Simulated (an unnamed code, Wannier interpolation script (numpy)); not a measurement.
**SiOs: Hall response under strain**

How sensitive is the Hall response of SiOs to the lattice?

Calculated with the unnamed code; LDA, plane waves, spinors with spin–orbit coupling; Wannier interpolation.

This is a report of a sequence of runs, with most program output left out.

## 1. Set-up

It takes space group Pm-3m (No. 221, cubic). The conventional cell has a = 2.938 Å, b = 2.938 Å, c = 2.938 Å, α = 90.00°, β = 90.00°, γ = 90.00°. Si has 8 Os at 2.54 Å nearest. Nearest to Os lie 8 Si at 2.54 Å. Farther neighbours are not listed.

The cell is taken from the Materials Project. The cell comes from a database of computed structures and need not be a phase that has been made.

## 2. The state with spin–orbit coupling, the unnamed code

A spin Hall current needs spin–orbit coupling here, so the states are spinors from the start. The run fixes the density and the energy scale for the windows of the Wannier step. A path through the zone is solved too, as a test for the model.

input.yaml reads:

```yaml
crystal:
  lattice:
    - [2.937789, 0.0, 0.0]
    - [0.0, 2.937789, 0.0]
    - [0.0, 0.0, 2.937789]
  atoms:
    - { symbol: Si, position: [0.5, 0.5, 0.5] }
    - { symbol: Os, position: [0.0, 0.0, 0.0] }
kpoints:
  mp_grid: { grid: [7, 7, 7] }
  band_path:
    path:
      - [0.0, 0.0, 0.0]
      - [0.0, 0.5, 0.0]
      - [0.5, 0.5, 0.0]
      - [0.0, 0.0, 0.0]
      - [0.5, 0.5, 0.5]
      - [0.0, 0.5, 0.0]
    npoints: 15
scf:
  occupations: { method: fermi_dirac, width: 0.05 }
  n_extra_bands: 16
  max_iter: 120
hamiltonian:
  xc: lda
magnetization:
  noncollinear: true
  spin_orbit: true
output:
  write_bands: true
  eigenvalues: true
checkpoint:
  write: ck
```

Started as:

```sh
$ dft run input.yaml --threads 2 --pin off --max-ram 5120MiB --backend cpu --events-out ev --progress --plain --runs-dir out
```

Wall time 9.1 s (2 threads of Arm Neoverse N1, shared host); peak memory 0.38 GiB.

Read from the output:

```
Fermi energy : 20.49 eV
```

The run, held to time reversal, converged; its Fermi energy lies at 20.49 eV on this program's zero.

## 3. The Wannier set

The dense sums are done on a tight-binding model made from this coarse mesh. The frozen window covers the Fermi energy, where the model has to be best; the outer window reaches high to give the trial orbitals states to project on.

Trial orbitals: Si 3s, Si 3p, Os 6s, Os 6p and Os 5d (26 spinor functions). The windows are counted from the Fermi energy of the run before: outer to 45.8 eV above it, frozen to 3.0 eV.

input.yaml, the sections that differ from step 2:

```yaml
kpoints:
  mp_grid: { grid: [7, 7, 7] }
checkpoint:
  read: ck
output:
  wannier:
    kmesh: [5, 5, 5]
    projections:
      - { species: Si, l: s, shell: 3 }
      - { species: Si, l: p, shell: 3 }
      - { species: Os, l: s, shell: 6 }
      - { species: Os, l: p, shell: 6 }
      - { species: Os, l: d, shell: 5 }
    seedname: w
    disentanglement: { window: [6.27, 66.25], frozen_window: [6.27, 23.49] }
# crystal, scf, hamiltonian, magnetization: as in step 2
```

The job ended after 23 s (2 threads; peak memory 0.64 GiB).

The run wrote the overlaps, projections and energies for the next step.

## 4. Sums over the zone

Now the model is summed over the zone. Several meshes show the convergence; the finer ones use the symmetry of the state to skip equivalent points.

A script picks the subspace from the projections, lowers the spread by a short descent, and takes spin and orbital operators from the orthonormalised projections. Pairs of states closer than 0.02 eV are damped in the spin and orbital sums (the key broadening serves the optics alone). Meshes are rounded to multiples of the Wannier mesh, and the results are averaged over the point group, which imposes its zeros and equalities. The tops of the windows are set anew from the energies on the Wannier mesh. The key l_leaves_out drops the listed p shells from the orbital operator. 

berry.in reads:

```
seed = w
model = projections
fermi_energy = 20.49116
temperature = 100
threads = 2
electrons = 12
meshes = 25 25 25  55 55 55  85 85 85
reduce_mesh = true
outer_window = 6.27 66.23
frozen_window = 6.27 23.49
subspace_iterations = 15
spread_steps = 150
start = atomic
l_leaves_out = 4  # p shells of the metals
broadening = 0.1
bands_file = bands.tsv
path = 0 0 0  0 0.5 0  0.5 0.5 0  0 0 0  0.5 0.5 0.5  0 0.5 0
check_window = 1.5
```

Started as:

```sh
$ python berry.py berry.in
```

Wall time 74 s (2 threads); peak memory 0.4 GiB.

Counting electrons on the dense mesh moves the Fermi energy by +89 meV from the typed one; the mesh and smearing of the self-consistent run and the miss of the model all enter. All sums of the script use the moved value.

The model follows the run's bands within 1.5 eV of the Fermi energy to 49 meV r.m.s. and 240 meV at worst, inside the 50 and 400 meV that were set as limits.

On the meshes from coarse to fine the spin Hall component z:xy at 100 K reads -301, -300 and -301 (hbar/e) S/cm. The last step changes it by under 1 %, so at the Fermi energy the sum has settled for this model.

T = 100 K, mesh [85, 85, 85]. The spin Hall conductivity, z:xy = x:yz = y:zx by shift of the Fermi energy, zero at the neutral filling:

```
shift of the Fermi energy (eV)  spin Hall conductivity, z:xy = x:yz = y:zx ((hbar/e) S/cm)
                         -1.50                                                         250
                         -1.40                                                         264
                         -1.30                                                         176
                         -1.20                                                         108
                         -1.10                                                        65.8
                         -1.00                                                          40
                         -0.90                                                        78.6
                         -0.80                                                        73.6
                         -0.65                                                       -15.5
                         -0.55                                                       -44.7
                         -0.45                                                       -82.2
                         -0.35                                                        -177
                         -0.25                                                        -336
                         -0.15                                                        -347
                         -0.05                                                        -328
                          0.00                                                        -301
                          0.05                                                        -233
                          0.15                                                       -92.7
                          0.25                                                       -65.3
                          0.35                                                       -65.2
                          0.45                                                       -68.3
                          0.55                                                       -73.2
                          0.65                                                       -79.2
                          0.80                                                       -86.9
                          0.90                                                       -89.3
                          1.00                                                       -91.5
                          1.10                                                         -84
                          1.20                                                       -70.7
                          1.30                                                       -44.6
                          1.40                                                         8.4
                          1.50                                                        79.3
```

## 5. Self-consistent run, the unnamed code

The cell is changed (axial strain +0.080, counted from the unstrained cell), and the chain is run anew.

The cell differs from the one that the last finished run ended in (a 2.938 → 2.827 Å, b 2.938 → 2.827 Å, c 2.938 → 3.173 Å).

input.yaml, the sections that differ from step 3:

```yaml
crystal:
  lattice:
    - [2.82688878, 0.0, 0.0]
    - [0.0, 2.82688878, 0.0]
    - [0.0, 0.0, 3.17281212]
  atoms:
    - { symbol: Si, position: [0.5, 0.5, 0.5] }
    - { symbol: Os, position: [0.0, 0.0, 0.0] }
kpoints:
  mp_grid: { grid: [7, 7, 7] }
  band_path:
    path:
      - [0.0, 0.0, 0.0]
      - [0.0, 0.5, 0.0]
      - [0.5, 0.5, 0.0]
      - [0.0, 0.0, 0.0]
      - [0.0, 0.0, 0.5]
      - [0.0, 0.5, 0.5]
    npoints: 15
output:
  write_bands: true
  eigenvalues: true
checkpoint:
  write: ck
# scf, hamiltonian, magnetization: as in step 3
```

Started as:

```sh
$ dft run input.yaml --threads 2 --pin off --max-ram 5120MiB --backend cpu --events-out ev --progress --plain --runs-dir out
```

It took 17 s on 2 threads; peak memory 0.42 GiB.

Numbers from this step:

* Fermi energy: 20.54 eV

The run, held to time reversal, converged; its Fermi energy lies at 20.54 eV on this program's zero.

## 6. Overlaps and projections

The Wannier step is made anew for this run.

Trial orbitals: Si 3s, Si 3p, Os 6s, Os 6p and Os 5d (26 spinor functions). The windows are counted from the Fermi energy of the run before: outer to 45.8 eV above it, frozen to 3.0 eV.

input.yaml, the sections that differ from step 5:

```yaml
kpoints:
  mp_grid: { grid: [7, 7, 7] }
checkpoint:
  read: ck
output:
  wannier:
    kmesh: [5, 5, 4]
    projections:
      - { species: Si, l: s, shell: 3 }
      - { species: Si, l: p, shell: 3 }
      - { species: Os, l: s, shell: 6 }
      - { species: Os, l: p, shell: 6 }
      - { species: Os, l: d, shell: 5 }
    seedname: w
    disentanglement: { window: [6.25, 66.3], frozen_window: [6.25, 23.54] }
# crystal, scf, hamiltonian, magnetization: as in step 5
```

It took 33 s on 2 threads; peak memory 0.58 GiB; 62 s of CPU time.

The run wrote the overlaps, projections and energies for the next step.

## 7. Berry-phase sums

The script again builds its own model from the overlaps and sums it.

berry.in reads:

```
seed = w
model = projections
fermi_energy = 20.53865
temperature = 100
threads = 2
electrons = 12
meshes = 25 25 20  50 50 40  75 75 60
reduce_mesh = true
outer_window = 6.25 64.28
frozen_window = 6.25 23.54
subspace_iterations = 15
spread_steps = 150
start = atomic
broadening = 0.2
bands_file = bands.tsv
path = 0 0 0  0 0.5 0  0.5 0.5 0  0 0 0  0 0 0.5  0 0.5 0.5
check_window = 1.5
```

Started as:

```sh
$ python berry.py berry.in
```

Run time: 85 s. Hardware: 2 threads; peak memory 0.32 GiB; 2.6 min of CPU time.

The model follows the run's bands within 1.5 eV of the Fermi energy to 21 meV r.m.s. and 94 meV at worst, inside the 50 and 400 meV that were set as limits.

On the meshes from coarse to fine the spin Hall component z:xy at 100 K reads -221, -204 and -195 (hbar/e) S/cm. The last step changes it by about 5 %.

## 8. The state with spin–orbit coupling, the unnamed code

The cell is changed (volume strain +0.060, counted from the unstrained cell), and the chain is run anew.

The cell differs from the one that the last finished run ended in (a 2.827 → 2.995 Å, b 2.827 → 2.995 Å, c 3.173 → 2.995 Å).

input.yaml, the sections that differ from step 6:

```yaml
crystal:
  lattice:
    - [2.99540733, 0.0, 0.0]
    - [0.0, 2.99540733, 0.0]
    - [0.0, 0.0, 2.99540733]
  atoms:
    - { symbol: Si, position: [0.5, 0.5, 0.5] }
    - { symbol: Os, position: [0.0, 0.0, 0.0] }
kpoints:
  mp_grid: { grid: [7, 7, 7] }
  band_path:
    path:
      - [0.0, 0.0, 0.0]
      - [0.0, 0.5, 0.0]
      - [0.5, 0.5, 0.0]
      - [0.0, 0.0, 0.0]
      - [0.5, 0.5, 0.5]
      - [0.0, 0.5, 0.0]
    npoints: 15
output:
  write_bands: true
  eigenvalues: true
checkpoint:
  write: ck
# scf, hamiltonian, magnetization: as in step 6
```

Started as:

```sh
$ dft run input.yaml --threads 2 --pin off --max-ram 5120MiB --backend cpu --events-out ev --progress --plain --runs-dir out
```

Elapsed: 10 s, on 2 threads; peak memory 0.39 GiB; 20 s of CPU time.

This step gave:

```yaml
fermi_energy: 19.10 eV
```

The run, held to time reversal, converged; its Fermi energy lies at 19.10 eV on this program's zero.

## 9. Wannier functions

Trial orbitals: Si 3s, Si 3p, Os 6s, Os 6p and Os 5d (26 spinor functions). The windows are counted from the Fermi energy of the run before: outer to 44.0 eV above it, frozen to 3.0 eV.

input.yaml, the sections that differ from step 8:

```yaml
kpoints:
  mp_grid: { grid: [7, 7, 7] }
checkpoint:
  read: ck
output:
  wannier:
    kmesh: [5, 5, 5]
    projections:
      - { species: Si, l: s, shell: 3 }
      - { species: Si, l: p, shell: 3 }
      - { species: Os, l: s, shell: 6 }
      - { species: Os, l: p, shell: 6 }
      - { species: Os, l: d, shell: 5 }
    seedname: w
    disentanglement:
      window: [5.43, 63.12]
      frozen_window: [5.43, 22.1]
      conv_tol: 1.0e-07
      mix: 0.5
    minimise: true
    conv_tol: 1.0e-05
    max_iter: 1500
    write_tb: true
# crystal, scf, hamiltonian, magnetization: as in step 8
```

Wall time 39 s (2 threads); peak memory 0.65 GiB; 71 s of CPU time.

This step gave:

```
gauge-invariant spread                         : 21.13 Å²
total spread                                   : 27.12 Å²
line searches of the spread                    : 84
subspace iterations                            : 125
mean miss of frozen states between mesh points : 0.01620 eV
```

## 10. Interpolation on dense meshes

berry.in reads:

```
seed = w
model = projections
fermi_energy = 19.10018
temperature = 100
threads = 2
electrons = 12
meshes = 25 25 25  55 55 55  85 85 85
reduce_mesh = true
outer_window = 5.43 62.24
frozen_window = 5.43 22.10
subspace_iterations = 15
spread_steps = 150
start = atomic
broadening = 0.05
bands_file = bands.tsv
path = 0 0 0  0 0.5 0  0.5 0.5 0  0 0 0  0.5 0.5 0.5  0 0.5 0
check_window = 1.5
```

Started as:

```sh
$ python berry.py berry.in
```

Run time: 84 s. Hardware: 2 threads; peak memory 0.38 GiB; 2.4 min of CPU time.

Counting electrons on the dense mesh moves the Fermi energy by +40 meV from the typed one; the mesh and smearing of the self-consistent run and the miss of the model all enter. All sums of the script use the moved value.

The model follows the run's bands within 1.5 eV of the Fermi energy to 46 meV r.m.s. and 259 meV at worst, inside the 50 and 400 meV that were set as limits.

On the meshes from coarse to fine the spin Hall component z:xy at 100 K reads -260, -237 and -241 (hbar/e) S/cm. The last step changes it by about 1 %, so at the Fermi energy the sum has settled for this model.

## 11. Side by side

```
                 run  spin Hall conductivity ((hbar/e) S/cm)  miss along the path near the Fermi energy, r.m.s. (eV)  core-minutes
          unstrained                                    -301                                                  0.0490           3.6
 axial strain +0.080                                    -195                                                  0.0213           4.5
volume strain +0.060                                    -241                                                  0.0462           4.4
```

The runs together, line z:xy. Table of spin Hall conductivity, z:xy by shift of the Fermi energy, zero at the neutral filling; values in (hbar/e) S/cm:

```
shift of the Fermi energy (eV)  unstrained  axial strain +0.080  volume strain +0.060
                         -1.50         250                -15.9                   149
                         -1.35         237                 98.8                   243
                         -1.20         108                  119                  99.7
                         -1.05        44.9                 53.9                  63.6
                         -0.95        66.1                 11.6                  62.9
                         -0.80        73.6                -69.7                  96.7
                         -0.65       -15.5                 -141                  77.2
                         -0.50       -73.9                 -224                  52.4
                         -0.35        -177                 -295                 -72.3
                         -0.20        -360                 -357                  -309
                         -0.05        -328                 -379                  -285
                          0.00        -301                 -195                  -241
                          0.05        -233                 23.4                  -103
                          0.20       -69.8                  332                 -17.7
                          0.35       -65.2                  117                 -14.7
                          0.50         -68                 66.2                 -23.7
                          0.65       -79.2                  115                 -32.7
                          0.80       -86.9                  149                 -38.2
                          0.95       -91.4                  115                 -29.5
                          1.05         -89                 75.9                 -10.6
                          1.20       -70.7                 39.6                  53.7
                          1.35       -16.1                  9.2                   179
                          1.50        79.3                -12.4                   423
```

The three components z:xy, x:yz and y:zx, in (ħ/e) S/cm:

```
                 run  z:xy  x:yz  y:zx
          unstrained  -301  -301  -301
 axial strain +0.080  -195    66   145
volume strain +0.060  -241  -241  -241
```

## 12. Summary of results

```yaml
spin_hall_conductivity_z_xy_unstrained: -301 (hbar/e) S/cm
spin_hall_conductivity_z_xy_axial_strain_plus_0p080: -195 (hbar/e) S/cm
spin_hall_conductivity_z_xy_volume_strain_plus_0p060: -241 (hbar/e) S/cm
```

The component that moves most, y:zx, spans -301 to 145 (ħ/e) S/cm over the 3 runs whose values stand, and z:xy spans -301 to -195. Atoms moved with the cell and were not relaxed. The key l_leaves_out is set in some of the runs alone, so the orbital Hall values in their logs rest on different operators. Some of the Wannier steps also ran the program's own minimisation, which adds to their cost and isn't used in the sums. Axial strain changes the main axis by the stated share at fixed volume. Only the intrinsic part is computed; wherever there are carriers, scattering adds side-jump and skew parts of either sign. The cell comes from a database of computed structures and need not be a phase that has been made.

[Logs and program files are shortened in this print: banners, set-up blocks, solver, clock and traceback lines can be left out without a mark of their own.]

[Logs are printed without paths, hosts, clocks, repeated set-up lines and the standing remarks that a program may print on its own settings, such as how far it seeks lower states.]

[Hosts, paths, dates, database ids (printed as entryN), source tags and the programs' standing remarks are cut or masked in the printed files.]

[Where a cell is said to come from a database of computed structures, the database is the Materials Project.]

[Lattice constants of own cells that a recipe calls measured were typed without a cited source.]
